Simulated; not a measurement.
# Cost against accuracy in the optics of Li2ZrN2 (model structure), part 2 of 2

Aim: to see which settings the spectrum of Li2ZrN2 (model structure) depends on, and what each costs. The cell was made here by substitution or stacking, whether or not such a phase is known.

DFT, PBE, plane-wave PAW, default files, scalar-relativistic, independent-particle optical response without local fields.

So far. Step 5 (Scissors of 1 eV): The static polarisability goes from 3.83 to 3.11 Å, the least direct gap goes from 0.917 to 1.92 eV, the onset goes from 2.28 to 3.24 eV and the strongest peak goes from 7.69 to 8.69 eV, at about the same cost. Step 6 (Spin-orbit coupling): The static polarisability stays at 3.83 Å, the least direct gap goes from 0.917 to 0.902 eV, the onset stays at 2.28 eV and the strongest peak stays at 7.69 eV, at 7.8 times the base run's time.

## 7. Line width, 0.03 eV

The broadening is typed; it stands in for lifetimes and for the finite mesh, and it sets peak heights.

This step: DFT, PBE, plane-wave PAW, default files, scalar-relativistic, independent-particle optical response without local fields.

File input.yaml:

```yaml
crystal:
  lattice:
    - [5.6204857503, 9.4e-09, 0.0]
    - [-2.8102428778, 1.6224944758, 0.0]
    - [0.0, 0.0, 19.18]
  atoms:
    - { symbol: Zr, position: [0.0, 0.0, 0.5] }
    - { symbol: "N", position: [0.6666666667, 0.0, 0.5641271231] }
    - { symbol: "N", position: [0.3333333333, 0.0, 0.4358728769] }
    - { symbol: Li, position: [0.3333333333, 0.0, 0.6090903812] }
    - { symbol: Li, position: [0.6666666667, 0.0, 0.3909096188] }
kpoints:
  mp_grid: { grid: [16, 16, 1] }
scf:
  occupations: { method: fixed }
hamiltonian:
  xc: pbe
  pseudopotentials: { kind: paw }
output:
  optics:
    e_range: [0, 10]
    de: 0.05
    sigma: 0.03
    nscf_kmesh: { grid: [24, 24, 1] }
    bands: { spectra_wanted_up_to: 10 }
```

Launch:

```console
$ dft run input.yaml --threads 4 --pin off --max-ram 8192MiB --backend cpu --events-out ev --progress --plain --runs-dir out
```

Run time: 22 s. Hardware: 4 threads of Intel Xeon Platinum 8375C at 2.90GHz (Ice Lake), shared host; peak memory 1.4 GiB; 81 s of CPU time.

Read-outs, printed or worked out from the files:

* onset (0.5 % absorbance, or the direct gap if higher): 2.341 eV
* strongest absorbance peak: 7.688 eV
* peak absorbance: 23.75 %
* least direct gap on the mesh: 0.9173 eV
* bands summed: 40
* spectra valid up to: 14.29 eV
* program's estimate of the k-sum error in Im epsilon: 0.23 %

The absorbance of the free sheet has structure finer than the step of the table below, so its rows give means over 0.5 eV, whole bins alone (the curve runs from 0 to 10 eV). Peaks (eV: height): base run 2.75: 15.7, 7.70: 22.3, 8.65: 17.8, 9.50: 12.9; line width, 0.03 eV 2.75: 18.3, 3.10: 10.9, 5.25: 9.81, 6.20: 9.73, 7.70: 23.7, 8.65: 19.5, 9.50: 13.7.

The runs together. Table of absorbance of the free sheet by photon energy; means over each step:

```
photon energy (eV)  base run (%)  line width, 0.03 eV (%)
               0.5        2.4e-5                        0
               1.0        0.0254                   0.0257
               1.5        0.0502                   0.0493
               2.0         0.188                    0.183
               2.5          7.30                     7.27
               3.0          10.8                     10.7
               3.5          8.95                     8.96
               4.0          6.33                     6.31
               4.5          5.44                     5.42
               5.0          6.51                     6.45
               5.5          7.79                     7.82
               6.0          8.47                     8.48
               6.5          7.90                     7.90
               7.0          10.8                     10.8
               7.5          18.0                     18.0
               8.0          17.8                     17.7
               8.5          15.5                     15.6
               9.0          11.5                     11.3
               9.5          11.0                     11.0
```

The static polarisability stays at 3.83 Å, the least direct gap stays at 0.917 eV, the onset goes from 2.28 to 2.34 eV and the strongest peak stays at 7.69 eV, at about the same cost.

## 8. Coarser mesh, 15×15×1

A change of the response mesh tests the sum over the zone.

input.yaml: that of step 7 with these lines changed.

```diff
@@ -22,4 +22,4 @@
     de: 0.05
-    sigma: 0.03
-    nscf_kmesh: { grid: [24, 24, 1] }
+    sigma: 0.1
+    nscf_kmesh: { grid: [15, 15, 1] }
     bands: { spectra_wanted_up_to: 10 }
```

Run time: 11 s. Hardware: 4 threads; peak memory 1.2 GiB; 42 s of CPU time.

Numbers from this step:

| Quantity | Value |
| --- | --- |
| static polarisability along x | 3.827 Å |
| onset (0.5 % absorbance, or the direct gap if higher) | 2.285 eV |
| strongest absorbance peak | 7.690 eV |
| peak absorbance | 22.29 % |
| bands summed | 41 |
| spectra valid up to | 14.44 eV |
| program's estimate of the k-sum error in Im epsilon | 0.07 % |
| electrons in the f-sum | 16.26 |

The absorbance of the free sheet has structure finer than the step of the table below, so its rows give means over 0.5 eV, whole bins alone (the curve runs from 0 to 10 eV). Peaks (eV: height): base run 2.75: 15.7, 7.70: 22.3, 8.65: 17.8, 9.50: 12.9; coarser mesh, 15×15×1 2.75: 15.7, 7.70: 22.3, 8.65: 17.8, 9.50: 12.9.

The runs together. The absorbance of the free sheet by photon energy; means over each step:

```
photon energy (eV)  base run (%)  coarser mesh, 15×15×1 (%)
               0.5        2.4e-5                     2.4e-5
               1.0        0.0254                     0.0254
               1.5        0.0502                     0.0502
               2.0         0.188                      0.188
               2.5          7.30                       7.29
               3.0          10.8                       10.8
               3.5          8.95                       8.95
               4.0          6.33                       6.33
               4.5          5.44                       5.43
               5.0          6.51                       6.51
               5.5          7.79                       7.79
               6.0          8.47                       8.47
               6.5          7.90                       7.91
               7.0          10.8                       10.8
               7.5          18.0                       18.0
               8.0          17.8                       17.8
               8.5          15.5                       15.5
               9.0          11.5                       11.5
               9.5          11.0                       11.0
```

The static polarisability stays at 3.83 Å, the least direct gap stays at 0.917 eV, the onset hardly moves (2.285 to 2.285 eV) and the strongest peak stays at 7.69 eV, in 59 % of the base run's time.

## 9. Cost and result

Missteps, static runs and runs along another axis are left out of this table.

Times are for 4 threads of Intel Xeon Platinum 8375C at 2.90GHz (Ice Lake), shared host. Results by setting:

```
no.                    run  least direct gap on the mesh (eV)  static polarisability along x (Å)  onset (0.5 % absorbance, or the direct gap if higher) (eV)  strongest absorbance peak (eV)     time  memory (GiB)
  1               spectrum                             0.9173                              3.827                                                       2.285                           7.690     19 s           1.3
  2       scissors of 1 eV                              1.917                              3.114                                                       3.236                           8.689     18 s           1.3
  3    spin-orbit coupling                             0.9020                              3.826                                                       2.283                           7.694  2.5 min           2.5
  4    line width, 0.03 eV                             0.9173                              3.826                                                       2.341                           7.688     22 s           1.4
  5  coarser mesh, 15×15×1                             0.9173                              3.827                                                       2.285                           7.690     11 s           1.2
```

## 10. What came out

```json
{"static polarisability along x": "3.83 Å", "onset (0.5 % absorbance, or the direct gap if higher)": "2.28 eV", "strongest absorbance peak": "7.69 eV", "peak absorbance": "22.3 %"}
```

What this shows: The static polarisability, missteps apart, moves most in “scissors of 1 eV” (-19 %). It changes by under 1 % in “line width, 0.03 eV”, “spin-orbit coupling” and “coarser mesh, 15×15×1”. The absorbance passes 0.5 % only at 2.28 eV, 1.37 eV above the least direct gap: the lowest transitions are weak or forbidden for this polarisation, or few states take part. Across the runs of step 9 the least direct gap on the mesh runs from 0.902 eV (spin-orbit coupling) to 1.92 eV (scissors of 1 eV), while the wall time spans a factor of 13. Excitons and phonon-assisted transitions are missing, and so are local fields; PBE gaps are as a rule too small, which pulls the onset down and the polarisability up. In the base run ε includes the program's bounded estimate of what the bands above those summed add. In the base run the cell is 19.2 Å high, and the in-plane polarisability is (ε − 1) times that height over 4π; a run in another cell uses its own height.

[Logs are printed without paths, hosts, clocks, repeated set-up lines and the standing remarks that a program may print on its own settings, such as how far it seeks lower states.]

[Hosts, paths, dates, database ids (printed as entryN), source tags and the programs' standing remarks are cut or masked in the printed files.]
